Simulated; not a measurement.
# Angle-resolved view of monolayer HfSeS, part 3 of 4

Wanted: the bands by layer, the work function or ionisation potential, and valence spectra of monolayer HfSeS. Spin–orbit coupling is left out of the bands unless a step names it.

DFT, LDA, plane-wave PAW, default files, scalar-relativistic (the session's first sound run).

So far, gap on the k-mesh (eV): step 3 (relaxation) 0.842.

## Step 4: Bands by layer (continued)

A(k,E), bottom over k along the path and E. Zero: valence-band maximum.

Ten even steps from '_' (0.01 eV⁻¹) to '@' (0.79 eV⁻¹), each cell a mean:
```
..::::::::::==++++**@@%%**%%@@++::::----......__....::::::..
______..::----======----==----======::______________________
__________..........__________............__________________
::::..........::::....________..::------::............::::::
..::::::::::......----::::::------::..________________......
::::::::::----====--::--------::..__________________..::::::
__________......::::----------::::::....__________::::..____
______________________......____....::------------..________
______________________::--::..________________..____________
____________......::--**++**==::......______________________
________::------==****--::--**++++++++==::........__________
....::----..::::::--::::::::::--::..::--++++++==++--::::....
%%##++--::::::::--..__________..--........::::::::==++**%%%%
++++++********==::::..........::::++++++**##%%%%%%##**++++++
..::++####****++++**##%%%%%%%%**++++**##****##########**::..
**##**++==**%%%%##++--::::::--==**##**++======--====++**##**
@@%%********==--========--==========++++::....____....--**@@
..::::::....________..........________..====::::::--====::..
__________________________________________..::----::..______
____________________________________________________________
____________________________________________________________
____________________________________________________________
```
Columns: k along the path (Å⁻¹) from 0 to 2.68; rows upwards: E (eV) from -7.28 to 5.14.

Peaks of A(k,E) at the labelled points: for each region the eleven nearest the zero at most, each over 6 % of that point's highest, and the highest may be left out; weight and spread sum the levels within three half widths or 0.3 eV, so near peaks share levels. Peaks of the spectral function, the first 40 of 76 rows:

```csv
point,weight on,E (eV),A (1/eV),weight near the peak,rms spread of levels (eV)
K,total,-3.98,2.854,3,0.22
K,total,-3.68,2.384,3,0.22
K,total,-2.08,4.38,3,0.067
K,total,2.12,1.761,1,0
K,total,2.94,2.171,2,0.164
K,total,3.22,2.142,2,0.164
K,top,-4.14,0.443,0.639,0.252
K,top,-3.64,0.736,0.639,0.252
K,top,-2.04,1.519,1.007,0.054
K,top,2.14,0.108,0.052,0
K,top,2.96,0.267,0.265,0.163
K,top,3.22,0.298,0.265,0.163
K,middle,-3.94,0.717,0.798,0.222
K,middle,-3.66,0.728,0.798,0.222
K,middle,-2.06,1.182,0.831,0.076
K,middle,2.12,1.128,0.646,0
K,middle,2.94,1.391,1.264,0.164
K,middle,3.22,1.325,1.264,0.164
K,bottom,-3.98,1.202,0.976,0.142
K,bottom,-2.12,1.232,0.804,0.048
K,bottom,2.12,0.264,0.151,0
K,bottom,2.96,0.253,0.239,0.163
K,bottom,3.22,0.274,0.239,0.163
Γ,total,-4.4,1.68,1,0
Γ,total,-3.06,3.255,2,0
Γ,total,-1.1,1.763,1,0
Γ,total,0,3.33,2,0
Γ,total,1.5,3.371,2,0
Γ,total,2.28,1.848,1,0
Γ,total,4.64,1.932,1,0
Γ,top,-4.4,0.335,0.203,0
Γ,top,-3.06,0.291,0.17,0
Γ,top,-1.1,0.588,0.337,0
Γ,top,0,1.395,0.86,0
Γ,top,1.5,0.223,0.108,0
Γ,top,2.3,0.32,0.18,0
Γ,top,4.64,0.607,0.329,0
Γ,middle,-4.4,0.732,0.438,0
Γ,middle,-3.06,1.362,0.84,0
Γ,middle,-1.1,0.484,0.275,0
```

The DOS has structure finer than the step of the table below, so its rows give means over 0.5 eV, whole bins alone (the curve runs from -15.1 to 5.39 eV). Peaks (eV: height): total -12.21: 48.1, -2.91: 5.87, 3.39: 6.07; Hf 4f -12.21: 46.1; S 3p -3.61: 2.33, -2.91: 2.93, -1.41: 1.03, -0.71: 1.01; Se 4p -3.61: 1.69, -2.61: 1.38, -1.51: 2.26, -0.71: 1.66; Hf 5d -2.91: 1.85, 1.69: 2.05, 3.39: 5.00, 4.99: 1.72.

* holds the states left over by the projection beside any projected weight of its own. DOS against E, zero at the valence-band maximum; means over each step; 7 of 9 lines; values in states/eV/cell:

```csv
E (eV),total,Hf 4f,S 3p,Se 4p,Hf 5d,Se 4s,S 3s
-14.0,0,0,0,0,0,0,0
-13.5,0.119,9.6e-4,0.00105,0.00101,5.9e-4,0.0365,0.0379
-13.0,0.843,0.0504,0.00821,0.00855,0.00738,0.250,0.287
-12.5,16.3,14.1,0.0208,0.0205,0.200,0.818,0.951
-12.0,16.6,13.3,0.0165,0.0205,0.469,1.40,1.24
-11.5,2.14,0.501,0.00570,0.00779,0.133,0.808,0.645
-11.0,1.4e-4,0,0,0,0,5.8e-5,4.5e-5
-10.5,0,0,0,0,0,0,0
-10.0,0,0,0,0,0,0,0
-9.5,0,0,0,0,0,0,0
-9.0,0,0,0,0,0,0,0
-8.5,0,0,0,0,0,0,0
-8.0,0,0,0,0,0,0,0
-7.5,0,0,0,0,0,0,0
-7.0,0,0,0,0,0,0,0
-6.5,0,0,0,0,0,0,0
-6.0,0,0,0,0,0,0,0
-5.5,0.0182,0,0.00651,0.00413,0.00436,9.9e-5,1.2e-4
-5.0,0.810,2.5e-4,0.304,0.179,0.182,0.00806,0.00749
-4.5,1.68,9.8e-4,0.705,0.341,0.331,0.0357,0.0297
-4.0,2.09,0.00105,0.864,0.484,0.472,0.0625,0.0540
-3.5,3.57,0.00101,1.52,1.12,0.718,0.0180,0.0428
-3.0,3.63,0.00203,1.76,0.638,1.13,0.0176,0.00848
-2.5,3.48,0.00192,1.28,1.19,0.857,0.0357,0.0348
-2.0,1.88,0.00151,0.522,0.916,0.327,0.0191,0.0418
-1.5,3.05,0.00367,0.799,1.76,0.348,0.0330,0.0191
-1.0,2.38,0.00357,0.747,1.33,0.227,0.0159,0.00737
-0.5,1.28,0.00229,0.425,0.721,0.100,0.00581,0.00374
0.0,0.139,3.1e-4,0.0428,0.0810,0.0125,0,0
0.5,0.0359,0,0.00486,0.00265,0.0248,5.3e-4,4.8e-4
1.0,1.04,1.5e-4,0.130,0.0882,0.725,0.0117,0.0102
1.5,1.91,4.2e-4,0.169,0.170,1.44,0.0125,0.00933
2.0,1.55,4.8e-4,0.121,0.162,1.19,0.00259,0.00235
2.5,1.49,5.6e-4,0.176,0.220,1.01,0.00312,0.00155
3.0,2.89,7.3e-4,0.229,0.330,2.16,0.00444,0.00148
3.5,3.08,3.6e-4,0.125,0.215,2.52,0.00453,0.00234
4.0,0.0407,0,0.00497,0.00395,0.0220,9.4e-4,0.00182
4.5,1.66,1.4e-4,0.222,0.164,0.806,0.0366,0.0697
5.0,2.86,1.9e-4,0.397,0.332,1.30,0.0556,0.0900
```

This run's widths, added to any smearing of the DOS itself: Gaussian 0.45 eV, Lorentzian 0.05 eV plus 0.08 an eV of depth. Intensity against binding energy, zero at the valence-band maximum; values in % of the maximum within 13 eV:

```csv
binding energy (eV),60 eV,1486.7 eV,5414.7 eV,5950 eV
-1.0,0.585,0.220,0.336,0.350
-0.5,0.836,0.262,0.448,0.471
0.0,2.43,0.479,1.15,1.23
0.5,10.7,1.56,4.78,5.17
1.0,19.9,2.73,8.88,9.63
1.5,23.4,3.23,10.8,11.8
2.0,21.0,2.63,8.76,9.52
2.5,36.1,3.69,12.4,13.5
3.0,39.4,3.63,11.9,12.9
3.5,31.2,3.19,10.4,11.2
4.0,23.2,2.53,8.21,8.95
4.5,15.6,1.88,5.78,6.31
5.0,8.72,1.33,3.46,3.75
5.5,3.41,0.929,1.65,1.75
6.0,1.93,0.897,1.21,1.25
6.5,1.63,1.00,1.21,1.23
7.0,1.62,1.17,1.33,1.36
7.5,1.77,1.41,1.56,1.58
8.0,2.05,1.75,1.89,1.91
8.5,2.52,2.23,2.39,2.42
9.0,3.26,2.96,3.16,3.19
9.5,4.47,4.11,4.39,4.44
10.0,6.62,6.12,6.56,6.63
10.5,10.9,10.0,10.9,11.0
11.0,21.2,19.1,21.2,21.5
11.5,47.6,43.1,47.7,48.4
12.0,91.1,88.8,91.0,91.3
12.5,87.1,87.7,87.3,87.2
13.0,41.9,41.1,42.2,42.4
13.5,19.0,18.3,19.2,19.4
14.0,10.1,9.76,10.2,10.3
14.5,6.21,5.99,6.23,6.27
15.0,4.19,4.04,4.19,4.22
```

Maxima picked by a test of local sharpness, so broad peaks and shoulders can be missing; peaks within 0.45 eV of a curve's cut are left out. Valence peaks, by row:

```csv
photon energy (eV),binding energy (eV),height (% of the maximum within 13 eV),main shell,its share (%)
60,12.23,100,Hf 4f,84.96
60,2.78,43.51,Hf 5d,52.58
60,1.38,23.99,Se 4p,33.57
1487,12.23,100,Hf 4f,97.51
1487,2.73,4.037,Hf 5d,42.95
5415,12.23,100,Hf 4f,85.48
5415,2.73,13.51,Hf 5d,53.57
5415,1.38,11.07,Se 4p,64.57
5950,12.23,100,Hf 4f,83.44
5950,3.58,11.32,Hf 5d,43.63
5950,2.73,14.64,Hf 5d,53.68
5950,1.38,12.03,Se 4p,64.71
```

From the valence-band maximum. Planar mean, electrostatic potential against z:

z (Å), planar mean, electrostatic potential (eV) and a bar from the least value:
```
      0.0       6.02 ##############################
      0.5       5.99 ##############################
      1.0       5.97 ##############################
      1.5       5.97 ##############################
      2.0       5.97 ##############################
      2.5       5.97 ##############################
      3.0       5.97 ##############################
      3.5       5.97 ##############################
      4.0       5.97 ##############################
      4.5       5.97 ##############################
      5.0       5.96 ##############################
      5.5       5.91 ##############################
      6.0       5.66 #############################
      6.5       4.42 ###########################
      7.0      -0.83 #################
      7.5      -5.27 ########
      8.0      -7.10 ####
      8.5      -8.79 #
      9.0      -9.37 
      9.5      -6.33 ######
     10.0      -4.03 ##########
     10.5      -2.34 ##############
     11.0      -0.35 ##################
     11.5       4.26 ##########################
     12.0       5.67 #############################
     12.5       5.98 ##############################
     13.0       6.04 ##############################
     13.5       6.06 ##############################
     14.0       6.06 ##############################
     14.5       6.06 ##############################
     15.0       6.06 ##############################
     15.5       6.06 ##############################
     16.0       6.06 ##############################
     16.5       6.06 ##############################
     17.0       6.06 ##############################
     17.5       6.04 ##############################
```

Shapes are the site's partial DOS without matrix elements, which overweights lines from ligand s bands. Intensity against emission energy less the core level's binding energy, zero at the valence-band maximum; read off at these points; 7 of 11 lines; values in % of the unpolarised maximum:

```csv
emission energy less the core level's binding energy (eV),Se K-beta valence,"Se K-beta valence, E along x","Se K-beta valence, E along y","Se K-beta valence, E along z",Se L3-N1,Hf L-beta5,S K-beta
-15.0,1.71,1.67,1.67,1.78,12.6,13.0,0.401
-14.0,2.14,2.07,2.07,2.28,26.7,17.1,0.570
-13.0,2.73,2.63,2.63,2.93,63.2,21.8,0.974
-12.0,3.28,3.20,3.20,3.44,100.0,24.9,1.23
-11.0,3.72,3.69,3.69,3.77,56.5,25.2,1.01
-10.0,4.44,4.47,4.47,4.38,22.5,24.5,1.10
-9.0,5.75,5.84,5.84,5.56,11.2,25.5,1.45
-8.0,7.99,8.19,8.19,7.60,6.70,29.6,2.14
-7.0,12.1,12.5,12.5,11.3,4.65,37.9,3.60
-6.0,20.4,21.2,21.2,18.6,3.93,51.8,7.91
-5.0,36.9,38.4,38.4,33.8,5.20,71.1,28.5
-4.0,61.4,63.9,63.9,56.2,7.54,90.6,67.2
-3.0,84.1,86.0,86.0,80.1,6.00,100.0,98.0
-2.0,98.8,96.9,96.9,102,5.70,92.1,59.3
-1.7,100.0,96.8,96.8,106,5.49,87.1,54.9
-1.4,98.3,93.7,93.7,108,5.16,81.3,56.0
-1.0,90.3,84.3,84.3,102,4.19,72.9,51.5
0.0,52.7,48.7,48.7,60.5,1.81,52.4,14.2
1.0,26.1,24.5,24.5,29.3,1.08,36.4,4.34
```

The broadened DOS, unweighted empty DOS by E, zero at the valence-band maximum; read off at these points:

E (eV), broadened DOS, unweighted empty DOS (states/eV/cell) and a bar:
```
    -0.96       0.00 
    -0.66       0.00 
    -0.46       0.00 
    -0.16       0.00 
     0.04       0.00 
     0.14       0.00 
     0.44       0.05 
     0.64       0.23 ##
     0.94       0.86 #######
     1.24       1.51 ############
     1.44       1.79 ##############
     1.64       2.00 ################
     1.74       1.98 ################
     2.04       1.50 ############
     2.34       1.35 ###########
     2.54       1.63 #############
     2.84       2.45 ####################
     3.14       3.48 ############################
     3.24       3.72 ##############################
     3.34       3.67 ##############################
     3.64       1.65 #############
     3.94       0.25 ##
     4.24       0.67 #####
     4.44       1.43 ############
     4.74       2.35 ###################
```

The spectra weight each projected shell by its atomic cross section (Dirac–Hartree–Slater) and angular factor, for unpolarised light with the analyser at 45° from the beam. Broadening, on top of any smearing of the DOS itself: a Gaussian of 0.45 eV and a Lorentzian of 0.05 eV plus 0.08 times the binding energy (full widths), Fermi edge at 300 K. Each atom is damped by exp[−depth/(λ cos θ)], θ = 0° from the normal, λ from the universal curve. Curves are cut 10 eV under the photon energy, above any shell that the free atom's threshold puts out of reach, or at the lower edge of the window: 15.1 eV at 60 eV, 15.1 eV at 1486.7 eV, 15.1 eV at 5414.7 eV and 15.1 eV at 5950 eV. A star in tables and legends marks shells that hold the states left over by the projection (0.5 % of the filled ones), a stand-in for orbitals that the files don't project on. Dipole terms alone, which is rough above 3 keV; no background, satellites or final-state effects.

How the area divides among the shells (%):

```csv
shell,60 eV,1486.7 eV,5414.7 eV,5950 eV
Se 4s,4.4,1.6,9.6,10.9
Se 4p,7.1,2.7,8.3,8.8
Hf 5d,19.6,2.4,8.3,8.8
Hf 4f,50.5,91.0,67.0,64.0
S 3s,4.6,1.2,4.6,5.0
S 3p,13.6,1.0,1.2,1.3
```

Regions along c: top from 10.1 to 14.5 Å, middle from 8.2 to 9.8 Å, bottom from 3.5 to 7.8 Å.

States with weight above 0.08 nearest the zero at K of the zone, within the window kept, -5.1 to 5.2 eV (levels that the program groups as degenerate share a row):

```csv
E (eV),"weight, total","weight, top","weight, middle","weight, bottom"
-4.16,1.00,0.21,0.21,0.37
-3.94,1.00,0.01,0.24,0.55
-3.63,1.00,0.42,0.34,0.06
-2.16,1.00,0.10,0.31,0.47
-2.07,1.00,0.43,0.10,0.30
-1.99,1.00,0.47,0.42,0.03
2.12,1.00,0.05,0.65,0.15
2.92,1.00,0.12,0.65,0.11
3.25,1.00,0.15,0.61,0.13
```

States with weight above 0.08 nearest the zero at Γ of the zone, within the window kept, -5.1 to 5.2 eV (levels that the program groups as degenerate share a row):

```csv
E (eV),"weight, total","weight, top","weight, middle","weight, bottom"
-4.40,1.00,0.20,0.44,0.31
-3.05,2.00,0.17,0.84,0.61
-1.10,1.00,0.34,0.28,0.23
0.00,2.00,0.86,0.27,0.50
1.49,2.00,0.11,1.31,0.23
2.29,1.00,0.18,0.32,0.27
4.63,1.00,0.33,0.15,0.39
```

States with weight above 0.08 nearest the zero at M of the zone, within the window kept, -5.1 to 5.2 eV (levels that the program groups as degenerate share a row):

```csv
E (eV),"weight, total","weight, top","weight, middle","weight, bottom"
-5.14,1.00,0.19,0.30,0.32
-3.37,1.00,0.32,0.21,0.31
-2.80,1.00,0.09,0.26,0.43
-2.57,1.00,0.22,0.36,0.32
-1.50,1.00,0.39,0.30,0.21
-1.19,1.00,0.44,0.21,0.16
0.85,1.00,0.14,0.42,0.26
3.35,1.00,0.02,0.79,0.07
3.37,1.00,0.01,0.88,0.03
```

The largest force component on a free atom is 0.109 eV/Å. The relaxation held a dispersion term that this run leaves out, so the two needn't agree; the term doesn't enter the levels.

The run (SCF, states at listed k-points, fields at the nuclei and DOS, LDA, HfSeS, 3 atoms, k-mesh 12×12×1, cutoff 420 eV) took 8.7 s on 2 threads of AMD EPYC 9R45 (Zen 5), shared host.

[end of part 3 of 4]

[Logs are printed without paths, hosts, clocks, repeated set-up lines and the standing remarks that a program may print on its own settings, such as how far it seeks lower states.]

[Hosts, paths, dates, database ids (printed as entryN), source tags and the programs' standing remarks are cut or masked in the printed files.]

[Maps of the electrostatic potential energy from the program leave out the sawtooth potential of an applied field or a dipole correction, so their vacuum need not be flat; work functions include it.]
